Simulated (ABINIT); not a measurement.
# Excitons of Selenium (P3_121, 3 atoms a cell) on ever denser meshes

Wanted: excitons and ε₂ of Selenium (P3_121, 3 atoms a cell), with cost.

Method: PBE and many-body steps on it, plane waves, in ABINIT 10.8.3.

Report form: the programs' logs are mostly left out.

### 1. The starting structure

The structure is trigonal, space group P3_121 (No. 152). The conventional cell has a = 4.366 Å, b = 4.366 Å, c = 4.954 Å, α = 90.00°, β = 90.00°, γ = 120.00°. Se has 2 Se at 2.37 Å nearest.

Coordinates:

```cif
data_structure
_symmetry_space_group_name_H-M 'P3_121'
_symmetry_Int_Tables_number 152
_cell_length_a 4.3662
_cell_length_b 4.3662
_cell_length_c 4.9536
_cell_angle_alpha 90.000
_cell_angle_beta 90.000
_cell_angle_gamma 120.000
_cell_volume 81.78
loop_
_atom_site_label
_atom_site_type_symbol
_atom_site_symmetry_multiplicity
_atom_site_Wyckoff_symbol
_atom_site_fract_x
_atom_site_fract_y
_atom_site_fract_z
_atom_site_occupancy
Se1 Se 3 a 0.22540 0.00000 0.33333 1
```

The cell and positions come from the Crystallography Open Database and are kept as given unless a step says otherwise.

### 2. Empty states on the mesh, 3×3×2 mesh, 119 bands

This step: ABINIT 10.8.3; DFT, PBE, plane waves, norm-conserving pseudopotentials.

The sums over transitions need many empty states on a uniform mesh; this step solves for them.

Input file run.abi:

```
acell 3*1.0 Angstrom
rprim 
  4.366199999998 0.000000000000 0.000000000000
  -2.183099999999 3.781240118002 0.000000000000
  0.000000000000 0.000000000000 4.953600000000
ntypat 1
znucl 34
natom 3
typat 1 1 1
xred 
  0.225400000000 0.000000000000 0.333333333333
  0.000000000000 0.225400000000 0.666666666667
  0.774600000000 0.774600000000 -0.000000000000
pp_dirpath "pseudos"
pseudos "Se.upf"
ecut 48
ngkpt 3 3 2
nshiftk 1
shiftk 0 0 0
kptopt 1
chksymbreak 0
iscf -2
irdden 1
istwfk *1
nband 119
nbdbuf 10
tolwfr 1e-09
nstep 60
prtvol 0
indata_prefix "in"
outdata_prefix "out"
tmpdata_prefix "tmp"
```

On the command line:

```console
$ OMP_NUM_THREADS=1 mpirun -n 4 abinit run.abi > log
```

Elapsed: 47 s, on 4 MPI ranks of Arm Neoverse V2, shared host; peak memory 0.42 GiB; 3.1 min of CPU time.

Numbers from this step:

```yaml
gap: 1.261 eV
k_of_the_valence_top: 0.3333, 0.3333, 0.5
k_of_the_conduction_bottom: 0.3333, 0.3333, 0.5
least_direct_gap: 1.261 eV
k_points_computed: 6
lowest_point_of_the_top_converged_band_above_the_valence_top: 45.70 eV
```

On this mesh the gap is 1.261 eV.

The density comes from a self-consistent run that is not shown.

### 3. Screening, 3×3×2 mesh, 109 bands, screening to 119.7 eV

The RPA dielectric matrix is built and inverted for each q.

This step: RPA screening on PBE, plane waves, norm-conserving pseudopotentials.

run.abi: that of step 2 with these lines changed.

```diff
@@ -21,10 +21,11 @@
 chksymbreak 0
-iscf -2
-irdden 1
 istwfk *1
-nband 119
-nbdbuf 10
-tolwfr 1e-09
-nstep 60
-prtvol 0
+occopt 1
+irdwfk 1
+optdriver 3
+nband 109
+ecuteps 4.4
+inclvkb 2
+awtr 1
+symchi 1
 indata_prefix "in"
```

Run time: 46 s. Hardware: 4 MPI ranks; peak memory 1.7 GiB; 3.1 min of CPU time.

Numbers from this step:

| Item | Value |
| --- | --- |
| ε∞ with local fields, on this mesh, along the program's q direction | 15.71 |
| the same without local fields | 17.87 |
| plasma frequency | 34.84 eV |
| plane waves in the screening matrix | 237 |

Local fields lower ε∞ by 12 %. On a Γ-centred mesh this coarse the value itself is usually too large, while a short band sum pulls it down.

### 4. Self-energy, 3×3×2 mesh, 109 bands, screening to 119.7 eV

The self-energy is evaluated for the states that the input lists, and the levels follow from it, in one-shot runs by the linearised quasiparticle equation.

This step: G0W0 on PBE, plane waves, norm-conserving pseudopotentials.

run.abi: that of step 3 with these lines changed.

```diff
@@ -24,8 +24,17 @@
 irdwfk 1
-optdriver 3
+optdriver 4
 nband 109
+gwcalctyp 0
+ecutsigx 48
+symsigma 1
+nkptgw 2
+kptgw 
+  0.3333333333 0.3333333333 0.5000000000
+  0.0000000000 0.0000000000 0.0000000000
+bdgw 
+  35 39
+  34 38
 ecuteps 4.4
-inclvkb 2
-awtr 1
-symchi 1
+irdscr 1
+ppmodel 1
 indata_prefix "in"
```

Wall time 8 s (4 MPI ranks); peak memory 1.1 GiB; 32 s of CPU time.

Numbers from this step:

* G0W0 gap on the points computed: 1.911 eV
* starting gap on the mesh: 1.261 eV
* k of the valence top: 0.3333, 0.3333, 0.5
* k of the conduction bottom: 0.3333, 0.3333, 0.5
* least direct G0W0 gap on the computed points: 1.911 eV

The gap on the mesh goes from 1.26 eV to 1.91 eV, a correction of +0.65 eV.

The gap opens by 0.650 eV; the next steps shift the empty bands rigidly by 0.650 eV.

### 5. Excitons

Optical absorption needs the electron-hole interaction, solved here in a basis of vertical transitions on the mesh.

This step: Bethe-Salpeter equation on PBE with a scissors shift, plane waves, norm-conserving pseudopotentials.

run.abi: that of step 4 with these lines changed.

```diff
@@ -24,17 +24,17 @@
 irdwfk 1
-optdriver 4
-nband 109
-gwcalctyp 0
-ecutsigx 48
-symsigma 1
-nkptgw 2
-kptgw 
-  0.3333333333 0.3333333333 0.5000000000
-  0.0000000000 0.0000000000 0.0000000000
-bdgw 
-  35 39
-  34 38
-ecuteps 4.4
+optdriver 99
+bs_calctype 1
+mbpt_sciss 0.650 eV
+bs_loband 31
+nband 40
+bs_exchange_term 1
+bs_coulomb_term 11
+bs_coupling 0
+bs_algorithm 1
+bs_freq_mesh 0 8 0.05 eV
+zcut 0.15 eV
+ecuteps 4
+ecutwfn 24
+inclvkb 2
 irdscr 1
-ppmodel 1
 indata_prefix "in"
```

It took 7.7 s on 4 MPI ranks; peak memory 0.55 GiB.

This step gave:

```
direct gap of the transition levels                            : 1.911 eV
transitions in the window                                      : 432
first strong exciton (over a fiftieth of the strongest listed) : 1.723 eV
lowest state                                                   : 1.723 eV
binding of the lowest state below the direct gap               : 0.1875 eV
Coulomb term of one mesh cell                                  : 0.2289 eV
```

The binding is 0.82 times the screened Coulomb term of one mesh cell (0.23 eV), so it is not shown settled.

The lowest state lies at 1.723 eV, 0.188 eV under the direct gap.

Lines within 3 meV are set at the lowest of them, and the highest group, which the list may cut short, is left out. Exciton lines, with heights relative to the strongest:

| position (eV) | lines merged | oscillator strength, relative |
| --- | --- | --- |
| 1.724 | 2 | 100 |
| 1.739 | 2 | 3.6 |
| 2.440 | 1 | 77 |
| 2.507 | 1 | 5.6 |
| 2.742 | 1 | 6.5 |
| 2.754 | 1 | 1.6 |
| 2.759 | 1 | 0.5 |
| 2.767 | 1 | 6.0 |
| 2.776 | 1 | 2.7 |
| 2.790 | 1 | 0.3 |
| 2.799 | 1 | 1.4 |
| 2.804 | 1 | 3.0 |
| 2.808 | 1 | 5.0 |

The ε₂ has structure finer than the step of the table below, so its rows give means over 0.2 eV, whole bins alone (the curve runs from 0 to 7.95 eV). Peaks (eV: height): BSE 1.75: 23.3, 2.45: 21.0, 3.35: 30.1; no electron-hole interaction 1.90: 23.5, 2.70: 17.9, 3.60: 30.3, 6.40: 7.16; Kohn-Sham, no shift 1.25: 23.4, 2.05: 17.8, 2.95: 30.3, 5.75: 7.15.

Mean over the three Cartesian directions of q; broadening 0.15 eV; transition window only. Limits: finite bands, cutoff and mesh; no spin-orbit coupling; coarse k mesh; exciton not shown settled in the k mesh. Table of ε₂ by photon energy; means over each step:

| photon energy (eV) | BSE | no electron-hole interaction | Kohn-Sham, no shift |
| --- | --- | --- | --- |
| 0.2 | 0.133 | 0.0995 | 0.290 |
| 0.4 | 0.283 | 0.209 | 0.657 |
| 0.6 | 0.474 | 0.342 | 1.25 |
| 0.8 | 0.750 | 0.521 | 2.53 |
| 1.0 | 1.22 | 0.790 | 6.57 |
| 1.2 | 2.17 | 1.26 | 18.9 |
| 1.4 | 4.86 | 2.25 | 14.2 |
| 1.6 | 14.8 | 5.13 | 6.36 |
| 1.8 | 18.8 | 15.7 | 7.68 |
| 2.0 | 8.25 | 17.7 | 15.7 |
| 2.2 | 8.61 | 7.29 | 12.8 |
| 2.4 | 18.0 | 6.70 | 10.2 |
| 2.6 | 14.4 | 14.1 | 10.4 |
| 2.8 | 11.3 | 14.1 | 22.1 |
| 3.0 | 10.1 | 10.9 | 28.9 |
| 3.2 | 20.4 | 9.44 | 18.1 |
| 3.4 | 27.7 | 18.4 | 13.8 |
| 3.6 | 17.2 | 29.2 | 13.7 |
| 3.8 | 10.8 | 21.3 | 10.6 |
| 4.0 | 11.2 | 13.8 | 7.53 |
| 4.2 | 9.54 | 13.9 | 7.42 |
| 4.4 | 6.41 | 11.8 | 6.12 |
| 4.6 | 6.50 | 8.03 | 5.72 |
| 4.8 | 5.66 | 7.44 | 3.39 |
| 5.0 | 4.64 | 6.37 | 2.86 |
| 5.2 | 3.16 | 6.02 | 2.61 |
| 5.4 | 2.04 | 3.96 | 2.90 |
| 5.6 | 1.87 | 2.81 | 5.28 |
| 5.8 | 1.87 | 2.78 | 7.00 |
| 6.0 | 3.28 | 2.62 | 6.68 |
| 6.2 | 4.52 | 4.57 | 4.61 |
| 6.4 | 4.67 | 6.89 | 5.09 |
| 6.6 | 3.87 | 6.87 | 6.14 |
| 6.8 | 3.36 | 5.14 | 4.84 |
| 7.0 | 4.43 | 4.62 | 4.12 |
| 7.2 | 3.79 | 6.21 | 3.47 |
| 7.4 | 2.96 | 5.13 | 3.55 |
| 7.6 | 2.41 | 4.36 | 3.38 |
| 7.8 | 2.74 | 3.50 | 3.21 |

### 6. Triplet (no exchange term)

run.abi: that of step 5 with these lines changed.

```diff
@@ -27,5 +27,5 @@
 mbpt_sciss 0.650 eV
-bs_loband 31
-nband 40
-bs_exchange_term 1
+bs_loband 33
+nband 39
+bs_exchange_term 0
 bs_coulomb_term 11
@@ -33,3 +33,3 @@
 bs_algorithm 1
-bs_freq_mesh 0 8 0.05 eV
+bs_freq_mesh 0 6 0.05 eV
 zcut 0.15 eV
```

The job ended after 3.8 s (4 MPI ranks; peak memory 0.55 GiB; 15 s of CPU time).

The lowest triplet lies at 1.612 eV; without spin-orbit coupling triplets are dark, so no spectrum is read.

### 7. Beyond Tamm-Dancoff

run.abi: that of step 6 with these lines changed.

```diff
@@ -29,5 +29,5 @@
 nband 39
-bs_exchange_term 0
+bs_exchange_term 1
 bs_coulomb_term 11
-bs_coupling 0
+bs_coupling 1
 bs_algorithm 1
```

It took 5.3 s on 4 MPI ranks; peak memory 0.55 GiB.

Numbers from this step:

```yaml
direct_gap_of_the_transition_levels: 1.911 eV
transitions_in_the_window: 216
lowest_state: 1.72 eV
binding_of_the_lowest_state_below_the_direct_gap: 0.1910 eV
coulomb_term_of_one_mesh_cell: 0.2289 eV
```

The binding is 0.83 times the screened Coulomb term of one mesh cell (0.23 eV), so it is not shown settled.

The lowest state lies at 1.720 eV, 0.191 eV under the direct gap.

### 8. Model screening

run.abi: that of step 7 with these lines changed.

```diff
@@ -27,9 +27,9 @@
 mbpt_sciss 0.650 eV
-bs_loband 33
-nband 39
+bs_loband 31
+nband 40
 bs_exchange_term 1
-bs_coulomb_term 11
-bs_coupling 1
-bs_algorithm 1
-bs_freq_mesh 0 6 0.05 eV
+bs_coulomb_term 21
+bs_coupling 0
+bs_algorithm 2
+bs_freq_mesh 0 8 0.05 eV
 zcut 0.15 eV
@@ -38,3 +38,6 @@
 inclvkb 2
-irdscr 1
+mdf_epsinf 15.71
+irdden 1
+bs_haydock_niter 300
+bs_haydock_tol -0.02 0
 indata_prefix "in"
```

Run time: 8.3 s. Hardware: 4 MPI ranks; peak memory 0.55 GiB.

This step gave:

| Quantity | Value |
| --- | --- |
| direct gap of the transition levels | 1.911 eV |
| transitions in the window | 432 |
| Coulomb term of one mesh cell | 0.2289 eV |

### 9. Empty states on the mesh, 3×3×4 mesh, 51 bands

This step: DFT, PBE, plane waves, norm-conserving pseudopotentials.

Input file run.abi:

```
acell 3*1.0 Angstrom
rprim 
  4.366199999998 0.000000000000 0.000000000000
  -2.183099999999 3.781240118002 0.000000000000
  0.000000000000 0.000000000000 4.953600000000
ntypat 1
znucl 34
natom 3
typat 1 1 1
xred 
  0.225400000000 0.000000000000 0.333333333333
  0.000000000000 0.225400000000 0.666666666667
  0.774600000000 0.774600000000 -0.000000000000
pp_dirpath "pseudos"
pseudos "Se.upf"
ecut 48
ngkpt 3 3 4
nshiftk 1
shiftk 0.11 0.21 0.31
kptopt 3
chksymbreak 0
iscf -2
irdden 1
istwfk *1
nband 51
nbdbuf 4
tolwfr 1e-09
nstep 60
prtvol 0
indata_prefix "in"
outdata_prefix "out"
tmpdata_prefix "tmp"
```

Wall time 65 s (4 MPI ranks); peak memory 0.55 GiB; 4.3 min of CPU time.

Numbers from this step:

* gap: 1.383 eV
* k of the valence top: 0.37, 0.07, -0.4225
* k of the conduction bottom: 0.0367, 0.07, -0.4225
* least direct gap: 1.568 eV
* k points computed: 36
* lowest point of the top converged band, above the valence top: 11.12 eV

On this mesh the gap is 1.383 eV.

### 10. Denser, shifted k mesh (3×3×4)

This step: Bethe-Salpeter equation on PBE with a scissors shift, plane waves, norm-conserving pseudopotentials.

run.abi: that of step 9 with these lines changed.

```diff
@@ -21,10 +21,23 @@
 chksymbreak 0
-iscf -2
+istwfk *1
+occopt 1
+irdwfk 1
+optdriver 99
+bs_calctype 1
+mbpt_sciss 0.650 eV
+bs_loband 31
+nband 40
+bs_exchange_term 1
+bs_coulomb_term 21
+bs_coupling 0
+bs_algorithm 2
+bs_freq_mesh 0 8 0.05 eV
+zcut 0.15 eV
+ecuteps 3
+ecutwfn 24
+inclvkb 2
+mdf_epsinf 15.71
 irdden 1
-istwfk *1
-nband 51
-nbdbuf 4
-tolwfr 1e-09
-nstep 60
-prtvol 0
+bs_haydock_niter 300
+bs_haydock_tol -0.02 0
 indata_prefix "in"
```

Wall time 29 s (4 MPI ranks); peak memory 1.9 GiB; 1.9 min of CPU time.

This step gave:

```
direct gap of the transition levels : 2.217 eV
transitions in the window           : 864
Coulomb term of one mesh cell       : 0.1817 eV
```

### 11. Empty states on the mesh, 6×6×4 mesh, 51 bands

This step: DFT, PBE, plane waves, norm-conserving pseudopotentials.

Input file run.abi:

```
acell 3*1.0 Angstrom
rprim 
  4.366199999998 0.000000000000 0.000000000000
  -2.183099999999 3.781240118002 0.000000000000
  0.000000000000 0.000000000000 4.953600000000
ntypat 1
znucl 34
natom 3
typat 1 1 1
xred 
  0.225400000000 0.000000000000 0.333333333333
  0.000000000000 0.225400000000 0.666666666667
  0.774600000000 0.774600000000 -0.000000000000
pp_dirpath "pseudos"
pseudos "Se.upf"
ecut 48
ngkpt 6 6 4
nshiftk 1
shiftk 0.11 0.21 0.31
kptopt 3
chksymbreak 0
iscf -2
irdden 1
istwfk *1
nband 51
nbdbuf 4
tolwfr 1e-09
nstep 60
prtvol 0
indata_prefix "in"
outdata_prefix "out"
tmpdata_prefix "tmp"
```

The job ended after 4.1 min (4 MPI ranks; peak memory 1.3 GiB).

Numbers from this step:

| Quantity | Value |
| --- | --- |
| gap | 1.294 eV |
| k of the valence top | 0.0183, -0.465, -0.4225 |
| k of the conduction bottom | 0.0183, 0.035, -0.4225 |
| least direct gap | 1.438 eV |
| k points computed | 144 |
| lowest point of the top converged band, above the valence top | 10.86 eV |

On this mesh the gap is 1.294 eV.

### 12. Denser, shifted k mesh (6×6×4)

This step: Bethe-Salpeter equation on PBE with a scissors shift, plane waves, norm-conserving pseudopotentials.

run.abi: that of step 11 with these lines changed.

```diff
@@ -21,10 +21,23 @@
 chksymbreak 0
-iscf -2
+istwfk *1
+occopt 1
+irdwfk 1
+optdriver 99
+bs_calctype 1
+mbpt_sciss 0.650 eV
+bs_loband 31
+nband 40
+bs_exchange_term 1
+bs_coulomb_term 21
+bs_coupling 0
+bs_algorithm 2
+bs_freq_mesh 0 8 0.05 eV
+zcut 0.15 eV
+ecuteps 3
+ecutwfn 24
+inclvkb 2
+mdf_epsinf 15.71
 irdden 1
-istwfk *1
-nband 51
-nbdbuf 4
-tolwfr 1e-09
-nstep 60
-prtvol 0
+bs_haydock_niter 300
+bs_haydock_tol -0.02 0
 indata_prefix "in"
```

Run time: 5 min. Hardware: 4 MPI ranks; peak memory 7 GiB; 20 min of CPU time.

Numbers from this step:

```
direct gap of the transition levels : 2.087 eV
transitions in the window           : 3456
Coulomb term of one mesh cell       : 0.1144 eV
```

Mean over the three Cartesian directions of q; broadening 0.15 eV; transition window only. Limits: finite bands, cutoff and mesh; no spin-orbit coupling; exciton not shown settled in the k mesh. ε₂ against photon energy; read off at these points:

| photon energy (eV) | BSE | no electron-hole interaction | Kohn-Sham, no shift |
| --- | --- | --- | --- |
| 0.000 | 0 | 0 | 0 |
| 0.250 | 0.0592 | 0.051 | 0.108 |
| 0.500 | 0.124 | 0.106 | 0.236 |
| 0.750 | 0.204 | 0.172 | 0.419 |
| 1.000 | 0.311 | 0.258 | 0.757 |
| 1.250 | 0.478 | 0.382 | 1.72 |
| 1.500 | 0.791 | 0.593 | 4.86 |
| 1.750 | 1.65 | 1.06 | 6.37 |
| 2.000 | 4.91 | 2.80 | 6.22 |
| 2.250 | 6.73 | 5.44 | 8.15 |
| 2.500 | 6.74 | 6.55 | 13.0 |
| 2.750 | 9.18 | 6.68 | 18.4 |
| 2.900 | 12.6 | 8.18 | 20.2 |
| 3.000 | 15.0 | 9.93 | 19.5 |
| 3.250 | 19.6 | 15.0 | 16.2 |
| 3.350 | 20.5 | 17.2 | 15.2 |
| 3.500 | 18.9 | 20.0 | 13.1 |
| 3.550 | 17.9 | 20.2 | 12.7 |
| 3.750 | 14.3 | 18.0 | 12.2 |
| 4.000 | 11.4 | 15.2 | 9.40 |
| 4.250 | 9.98 | 12.5 | 7.28 |
| 4.500 | 7.50 | 11.1 | 5.46 |
| 4.750 | 5.66 | 8.58 | 4.55 |
| 5.000 | 4.17 | 6.46 | 4.28 |
| 5.250 | 3.42 | 5.03 | 4.56 |
| 5.500 | 3.16 | 4.32 | 4.30 |
| 5.750 | 3.33 | 4.38 | 4.08 |
| 6.000 | 3.27 | 4.61 | 4.30 |
| 6.250 | 2.84 | 4.14 | 4.48 |
| 6.500 | 2.95 | 4.17 | 4.76 |
| 6.750 | 3.10 | 4.33 | 5.40 |
| 7.000 | 3.33 | 4.59 | 5.03 |
| 7.250 | 3.90 | 4.95 | 4.68 |
| 7.500 | 3.61 | 5.37 | 4.31 |
| 7.750 | 3.18 | 4.88 | 3.69 |

### 13. Two recursion steps

run.abi: that of step 12 with these lines changed.

```diff
@@ -16,6 +16,6 @@
 ecut 48
-ngkpt 6 6 4
+ngkpt 3 3 2
 nshiftk 1
-shiftk 0.11 0.21 0.31
-kptopt 3
+shiftk 0 0 0
+kptopt 1
 chksymbreak 0
@@ -27,17 +27,15 @@
 mbpt_sciss 0.650 eV
-bs_loband 31
-nband 40
+bs_loband 34
+nband 39
 bs_exchange_term 1
-bs_coulomb_term 21
+bs_coulomb_term 11
 bs_coupling 0
 bs_algorithm 2
-bs_freq_mesh 0 8 0.05 eV
+bs_freq_mesh 0 5 0.05 eV
 zcut 0.15 eV
-ecuteps 3
+ecuteps 4
 ecutwfn 24
 inclvkb 2
-mdf_epsinf 15.71
-irdden 1
-bs_haydock_niter 300
-bs_haydock_tol -0.02 0
+irdscr 1
+bs_haydock_niter 2
 indata_prefix "in"
```

Run time: 3.1 s. Hardware: 4 MPI ranks; peak memory 0.55 GiB.

The run ended normally, though the input holds a fault or crude settings.

The fault put into this input: two recursion steps.

### 14. The runs together

Times are wall times on 4 MPI ranks of Arm Neoverse V2, shared host, good to a factor of about two.

| run | mesh | transitions | broadening (eV) | direct gap (eV) | lowest state (eV) | binding (eV) | mesh cell's term (eV) | tallest peak (eV) | height | time |
| --- | --- | --- | --- | --- | --- | --- | --- | --- | --- | --- |
| excitons | 3×3×2 | 432 | 0.15 | 1.911 | 1.723 | 0.188 | 0.229 | 3.35 | 30.1 | 7.7 s |
| triplet (no exchange term) | 3×3×2 | 216 | 0.15 | 1.911 | 1.612 | 0.299 | 0.229 | - | - | 3.8 s |
| beyond Tamm-Dancoff | 3×3×2 | 216 | 0.15 | 1.911 | 1.720 | 0.191 | 0.229 | 3.35 | 29.3 | 5.3 s |
| model screening | 3×3×2 | 432 | 0.15 | 1.911 | - | - | 0.229 | 3.40 | 28.7 | 8.3 s |
| denser, shifted k mesh (3×3×4) | 3×3×4 | 864 | 0.15 | 2.217 | - | - | 0.182 | 3.25 | 21.6 | 29 s |
| denser, shifted k mesh (6×6×4) | 6×6×4 | 3456 | 0.15 | 2.087 | - | - | 0.114 | 3.35 | 20.5 | 5 min |

### 15. Results

```json
{
 "excitons": "lowest state 1.723 eV (not settled in the k mesh)",
 "triplet (no exchange term)": "lowest state 1.612 eV (not settled in the k mesh)",
 "beyond Tamm-Dancoff": "lowest state 1.720 eV (not settled in the k mesh)",
 "model screening": "tallest peak 3.4 eV",
 "denser, shifted k mesh (3×3×4)": "tallest peak 3.2 eV",
 "denser, shifted k mesh (6×6×4)": "tallest peak 3.4 eV"
}
```

On the 3×3×2 mesh the lowest exciton lies at 1.723 eV, 0.188 eV below the direct gap; one cell of the mesh carries a screened Coulomb term of 0.23 eV by a cubic estimate, rough for this lattice, so this binding is not shown settled. Triplet (no exchange term), against «excitons (3×3×2)»: the lowest state moves by −0.111 eV (keys changed: bs_loband, nband, bs_exchange_term and bs_freq_mesh). Triplets are dark. Beyond Tamm-Dancoff, against «excitons (3×3×2)»: the lowest state stays within 0.01 eV (keys changed: bs_loband, nband, bs_coupling and bs_freq_mesh). Model screening, against «excitons (3×3×2)»: the tallest peak goes from 3.35 eV to 3.40 eV (keys changed: bs_coulomb_term, bs_algorithm, irdscr, mdf_epsinf, irdden, bs_haydock_niter and bs_haydock_tol). Denser, shifted k mesh (3×3×4), against «model screening (3×3×2)»: the tallest peak goes from 3.40 eV to 3.25 eV (keys changed: ngkpt, shiftk, kptopt and ecuteps). Denser, shifted k mesh (6×6×4), against «denser, shifted k mesh (3×3×4)»: the tallest peak goes from 3.25 eV to 3.35 eV (keys changed: ngkpt). For «beyond Tamm-Dancoff» the program prints the energy to 0.01 eV alone, so further digits and smaller shifts mean nothing. A rigid shift treats all transitions alike. In the G0W0 table the openings from the upper filled bands to the empty bands at the same k run from +0.65 to +0.94 eV (median +0.80), where the shift is +0.65 eV, so peaks stand off by such differences. Lines within a few meV of each other can be one level split by numerical noise, or distinct levels. Screening is static and electronic alone, and only transitions inside the band window count. The 3×3×2 mesh is coarse for this cell, which bears on the long-range parts of exchange and screening. The many-body steps are scalar-relativistic: spin-orbit coupling is not in them.

[Paths, hosts, dates, memory and timing lines, banners, echoed tables and standing remarks are left out of the program output.]

[Logs are printed without paths, hosts, clocks, repeated set-up lines and the standing remarks that a program may print on its own settings, such as how far it seeks lower states.]

[Runs of the session that timed out or met a known fault of the program may be left out.]

[Hosts, paths, dates, database ids (printed as entryN), source tags and the programs' standing remarks are cut or masked in the printed files.]

[G0W0 gaps are taken among the corrected bands and points alone; a level outside them can change the order at an edge.]

[Where the unnamed code stands beside ABINIT at settings called matched, ABINIT's density can come from a denser mesh and the files from another edition; pairs whose starting gaps differed by over 0.03 eV were left out, so agreement reads better than it is.]
